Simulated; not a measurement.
# V_C in SiC (F-43m), charge −2, part 2 of 2

One charge state (−2) of a vacancy in SiC (F-43m), run in a cell of 54 host atoms with 1 C taken out.

Plane-wave PAW DFT, r2SCAN; relaxation and single points of a defect supercell at fixed charge in a uniform background.

So far: The structure; Geometry, r2SCAN.

## Step 3: Single point

Level of this step: plane-wave PAW DFT, r2SCAN; single point of a charged defect supercell on the structure relaxed with r2SCAN; PAW set soft_1.

This run also reports how far each state near the gap is spread, and the spin density at the nuclei.

Contents of qm2_M2.point/input.yaml:

```yaml
crystal:
  checkpoint: "../qm2_M2.relax.run"
  host: checkpoint
total_charge: -2
basis:
  ecutwfc: 500
  xc_grid: 2
hamiltonian:
  xc: r2scan
  pseudopotentials: { kind: paw, paw: { folder: soft_1 } }
kpoints:
  mp_grid: { grid: [2, 2, 2], shift: [0.5, 0.5, 0.5] }
magnetization:
  spin_polarized: true
  initial_magnetization: 2
  spin_locking: { lock_magnetization: hard }
scf:
  occupations: { method: fixed }
  max_iter: 60
output:
  forces: true
  eigenvalues: true
  charged_corrections:
    epsilon: 7.06
    static_epsilon: 10.43
    defect_position: [0.416667, 0.416667, 0.416667]
  eigenstates: { localisation: true }
  populations: true
  efg: {}
checkpoint:
  read: "../qm2_M2.relax.run"
  write: "../qm2_M2.point.run"
  compress: false
  write_wavefunctions: false
  write_every: 100000
```

Command:

```bash
dft run input.yaml --threads 4 --pin off --max-ram 7536MiB --backend cpu --events-out ev --progress --plain --runs-dir out
```

Numbers of over 12 decimals in the logs are rounded to 6 here.

The program printed:

```text
[...]
crystal.checkpoint: the structure is that of <dir>, a `relax` run, at its step 14: its result, under r2scan at a charge of -2 e; 53 atoms read, 0 with a starting moment; crystal.structure_sha256 for this input is
[...]
Crystal: 53 atoms, lattice volume = 609.897 Å³
Basis set: ecut = 500 eV, 15473 PW (Γ), exchange–correlation on 144×144×144 points (8 copies of the dense FFT grid, shifted against one another)
Bands: 161, of which v1, the nominal top of the filled ones, is band 107 counted from 1 (106 counted from 0)
Symmetry: 1 space group operations
[...]
k-points: 4 of 8 (time reversal used)
[...]
Stability of the state it starts from, as read at its close in the collinear treatment: not read, because the mixer in use, unlike msr1, does not test its closes by its own steps (another_mixer); its run was given moments
Starting moments: Σ|m| = 2 μB on 53 of 53 sites; this step starts from the density that it was given
[...]
SCF iter   1: F=—  HF=-23785.756959 eV  |F-HF|=—  |Δ(HF+E_count)|=         —  Δρ=5.50e-7 (↑5.48e-7 ↓5.50e-7)  dr2=5.63e-9  dr2_τ=1.85e-11  dr2_m=3.07e-11  M=2.000 μB ∫|m|=2.116 μB  β_m=1.20  ethr=8.32e-12  ⟨swp⟩=3.5  Hψ=3038  notcnv=0
[...]
SCF iter   2: F=-23785.756959 eV  HF=-23785.756959 eV  |F-HF|=2.20e-9  |Δ(HF+E_count)|=   1.84e-9  Δρ=4.19e-7 (↑4.19e-7 ↓4.19e-7)  dr2=3.31e-9  dr2_τ=1.06e-11  dr2_m=3.55e-12  M=2.000 μB ∫|m|=2.116 μB  ethr=2.63e-12  ⟨swp⟩=2.0  Hψ=2050  notcnv=0
SCF 1 converged in 2 iterations: F = -23785.756959 eV  dr2 = 3.31e-9
[...]
this state was not tested for a lower state beside it, because the mixer in use, unlike msr1, does not test its closes by its own steps (another_mixer; see scf.mixing.algorithm and scf.lower_state_search)
SCF converged after 2 iterations
Magnetization: 2.0000 μB (108.0000 up, 106.0000 down)
Absolute magnetization: 2.1198 μB (∫|ρ↑−ρ↓|, with the PAW one-centre terms)
[...]
Per-site moments (μB) at R_I (Å): [(0.00039797, 0.800946), (-0.00114647, 0.800946), (0.00415544, 0.789896), [... 50 left out ...]
Free energy (F): -23785.756959 eV
[...]
Internal energy: -23785.756959 eV  (E = F + TS)
E sigma→0 (E₀):  -23785.756959 eV
Fermi energy:    10.293394 (↑ 10.293394, ↓ 10.121704) eV
[...]
--- Forces (eV/Å), atoms counted from 1 ---
  atom   1  Si     0.00225276    -0.00139939    -0.00212757
  atom   2  C      0.00067879    -0.00125811    -0.00053647
  [... 7 atoms left out ...]
  atom  10  C      0.00329108     0.00636997     0.00500228
  [... 11 atoms left out ...]
  atom  22  C     -0.00307064     0.00300063     0.00149841
  [... 1 atom left out ...]
  atom  24  C     -0.00481910     0.00162070     0.00056936
  [... 1 atom left out ...]
  atom  26  C     -0.00260848     0.00329573     0.00469983
  atom  27  Si     0.00497409    -0.00773033    -0.00219998
  atom  28  Si     0.00726778    -0.00006829    -0.00823541
  [... 2 atoms left out ...]
  atom  31  C     -0.00652066     0.00189997    -0.00010886
  atom  32  Si     0.00440406    -0.00700144     0.00020354
  [... 11 atoms left out ...]
  atom  44  Si    -0.00738465     0.00678968     0.00423082
  atom  45  C      0.00374978    -0.00106447    -0.00125358
  [... 8 atoms left out ...]
  max |Σ_I F_I| component: 5.04e-3 eV/Å
--- PAW observables at the nuclei: V_zz in 10²¹ V/m², potentials from the cell's mean, atoms counted from 1 ---
  [... 18 lines on atoms farther from the defect left out ...]
  atom  10  C  V_zz =    +0.601839   η = 0.2110   by run symmetry: allowed
            electrostatic potential = -416.685679 V   contact ρ = 866.123076 e/Å³   contact ρ_s (e/Å³): all electrons +0.579095, valence +0.592739
  [... 22 lines on atoms farther from the defect left out ...]
  atom  22  C  V_zz =    -0.200815   η = 0.5138   by run symmetry: allowed
[...]
atom  24  C  V_zz =    +0.218515   η = 0.6198   by run symmetry: allowed
[...]
atom  26  C  V_zz =    -0.200270   η = 0.5169   by run symmetry: allowed
[...]
atom  27  Si V_zz =    +1.291108   η = 0.5286   by run symmetry: allowed
[...]
atom  28  Si V_zz =    -1.895755   η = 0.6647   by run symmetry: allowed
[...]
atom  31  C  V_zz =    +0.218045   η = 0.6209   by run symmetry: allowed
[...]
atom  32  Si V_zz =    -1.897083   η = 0.6676   by run symmetry: allowed
[...]
atom  44  Si V_zz =    +1.863311   η = 0.8831   by run symmetry: allowed
[...]
atom  45  C  V_zz =    +0.608575   η = 0.1714   by run symmetry: allowed
[...]
--- Charged-cell corrections in eV (Makov–Payne, q = -2.000 e, ε = 7.060 of the electrons, 10.430 with the ions) ---
[...]
E_corr1          = +1.389306  (monopole, q²α_M/2εL)
  F Makov-Payne    = n/a  (the rows are of the electrons' constant alone; dft place-levels tells what screens the charge)
[...]
--- Band table (eV; the first three rows and the last of 8) ---
[...]
[... further k-points left out ...]
--- Löwdin populations: 53 sites ---
  site symbol       q [e]    m [muB]
     0     Si      3.0345     0.0024
     1      C      4.9357    -0.0007
  [... 7 atoms left out ...]
     9      C      4.9131     0.0661
  [... 11 atoms left out ...]
    21      C      4.9295     0.0291
  [... 1 atom left out ...]
    23      C      4.9152     0.0675
  [... 1 atom left out ...]
    25      C      4.9293     0.0291
    26     Si      3.4719     0.3134
    27     Si      3.4779     0.3181
  [... 2 atoms left out ...]
    30      C      4.9152     0.0675
    31     Si      3.4779     0.3182
  [... 11 atoms left out ...]
    43     Si      3.4717     0.3026
    44      C      4.9091     0.0538
  [... 8 atoms left out ...]
  spilling = 0.010418 (of n_electrons = 214.000000)
```

Wall time 54 s (4 threads of Arm Neoverse V1, shared host); peak memory 2.8 GiB.

From eigenstates.tsv, first k-point; energies on the run's zero. The participation number counts the atoms that a state is spread over, of 53; bands count from 0.

```tsv
spin	band	energy (eV)	occupation	participation	largest share on	share
down	100	7.342	1.00	39.7	C47	0.04
down	101	7.480	1.00	32.3	C53	0.07
down	102	7.553	1.00	27.8	C10	0.09
down	103	7.898	1.00	35.4	C47	0.04
down	104	7.927	1.00	33.7	C10	0.05
down	105	10.122	1.00	12.7	Si27	0.17
down	106	10.847	0.00	44.8	Si27	0.05
down	107	10.967	0.00	48.3	Si36	0.03
down	108	11.010	0.00	41.8	Si44	0.07
down	109	11.253	0.00	22.1	Si27	0.13
down	110	11.367	0.00	16.6	Si28	0.14
up	102	7.503	1.00	29.3	C10	0.08
up	103	7.859	1.00	34.4	C41	0.04
up	104	7.888	1.00	34.0	C6	0.04
up	105	9.793	1.00	10.4	Si27	0.23
up	106	10.183	1.00	9.6	Si44	0.25
up	107	10.293	1.00	9.3	Si32	0.20
up	108	10.820	0.00	45.1	Si28	0.05
up	109	10.887	0.00	48.2	Si44	0.03
up	110	11.047	0.00	46.9	Si27	0.04
up	111	11.556	0.00	47.7	Si28	0.04
up	112	11.620	0.00	49.3	Si44	0.04
```

Under r2SCAN at the first k-point of a 2×2×2 shifted mesh, the highest filled state is spin up, spread over 9 of 53 atoms, and the lowest empty one, 0.53 eV above it, is spin up, spread over 45 of 53 atoms.

Valence electrons by atom (Löwdin), nearest atoms first, with the excess over far atoms of the same element, which can also hold differences between inequivalent host sites (the log counts sites from 0):

```tsv
atom	distance from the centre (Å)	electrons	excess
Si27	1.78	3.472	0.439
Si44	1.81	3.472	0.439
Si28	1.85	3.478	0.445
Si32	1.85	3.478	0.445
C45	3.14	4.909	-0.027
C10	3.15	4.913	-0.023
C24	3.17	4.915	-0.021
C31	3.17	4.915	-0.021
```

The largest moments in the atoms' spheres: Si28 0.08, Si32 0.08, Si27 0.08, Si44 0.08, C24 0.05, C31 0.05 μB.

Contact couplings A = (2/3) μ0 ge μB gN μN ρs / (2S h), for each element's most abundant magnetic isotope:

```tsv
atom	isotope	distance from the centre (Å)	contact spin density (e/Å³)	A (MHz)
Si27	29Si	1.78	3.32	-218.3
Si44	29Si	1.81	3.16	-208.2
Si28	29Si	1.85	3.14	-206.4
Si32	29Si	1.85	3.13	-206.4
C10	13C	3.15	0.579	48.2
C45	13C	3.14	0.446	37.1
C24	13C	3.17	0.389	32.4
C31	13C	3.17	0.389	32.4
Si9	29Si	4.88	0.378	-24.9
Si19	29Si	4.89	0.292	-19.2
```

From the caveats of place-levels on the r2SCAN run of this state at a 2×2×2 shifted mesh, each cut to its opening words:

- charge −2 (2 μB): it parts from the run that its charge is read beside by 2 carriers, of which the mean alone is read, by its potential at epsilon 7.06, taken for that of held [...]
- charge −2 (2 μB): its alignment with the host at atomic sites is doubtful: the mean over the far sites moves by +0.1478 eV from their farther parts to their nearer, more than [...]
- charge −2 (2 μB): flagged: stability check not made

## Step 4: What came out

```json
{
  "charge": "−2",
  "total moment": "2.00 μB, locked in the input",
  "energy over the lowest state of this charge, uncorrected": "0.29 eV",
  "energy gained in the first finished relaxation of this state as set up": "1.53 eV, from the randomly displaced start",
  "largest displacement from the ideal sites": "0.21 Å",
  "atoms nearest to the centre": "Si 1.78, Si 1.81, Si 1.85, Si 1.85, C 3.14, C 3.15, C 3.17, C 3.17, C 3.20, C 3.20, C 3.20, C 3.20, C 3.20, C 3.21 Å",
  "highest filled state at the first k-point": "spin up, spread over 9 of 53 atoms",
  "lowest empty state at the first k-point": "0.53 eV above it, spin up, spread over 45 of 53 atoms"
}
```

**Reading.** At charge −2 the cell relaxes by 1.53 eV from its start (a figure that depends in part on that start) in its first finished relaxation; after the last one (r2SCAN) atoms stand up to 0.21 Å from the ideal sites; at the first k-point the highest filled state is spread over 9 of 53 atoms and the lowest empty one lies 0.53 eV above it. place-levels (r2SCAN) holds charge −2 at 0 μB (lowest) and 2 μB (0.27 eV over the lowest), and puts (−1/−2) at 2.66 eV (with band filling) above the valence top, with a gap of 1.76 eV. Another run of this charge, with another spin or start, lies 0.29 eV lower under r2SCAN at a 2×2×2 shifted mesh, so this is not the ground state. The energy fell by 1.534 eV from the randomly displaced start; against the sites as typed, Si27 ends farthest off, by 0.21 Å, once the mean shift is taken out. Keep in mind: r2SCAN makes the gap too small and tends to spread out bound carriers.

[Logs are printed without paths, hosts, clocks, repeated set-up lines and the standing remarks that a program may print on its own settings, such as how far it seeks lower states.]

[Hosts, paths, dates, database ids (printed as entryN), source tags and the programs' standing remarks are cut or masked in the printed files.]

[A defect's name tells the site on which it was built; relaxed atoms can leave that site.]

[For some hosts the program warned that the k-mesh of the response run may be too coarse for force constants and the static dielectric constant; such warnings are not shown here.]
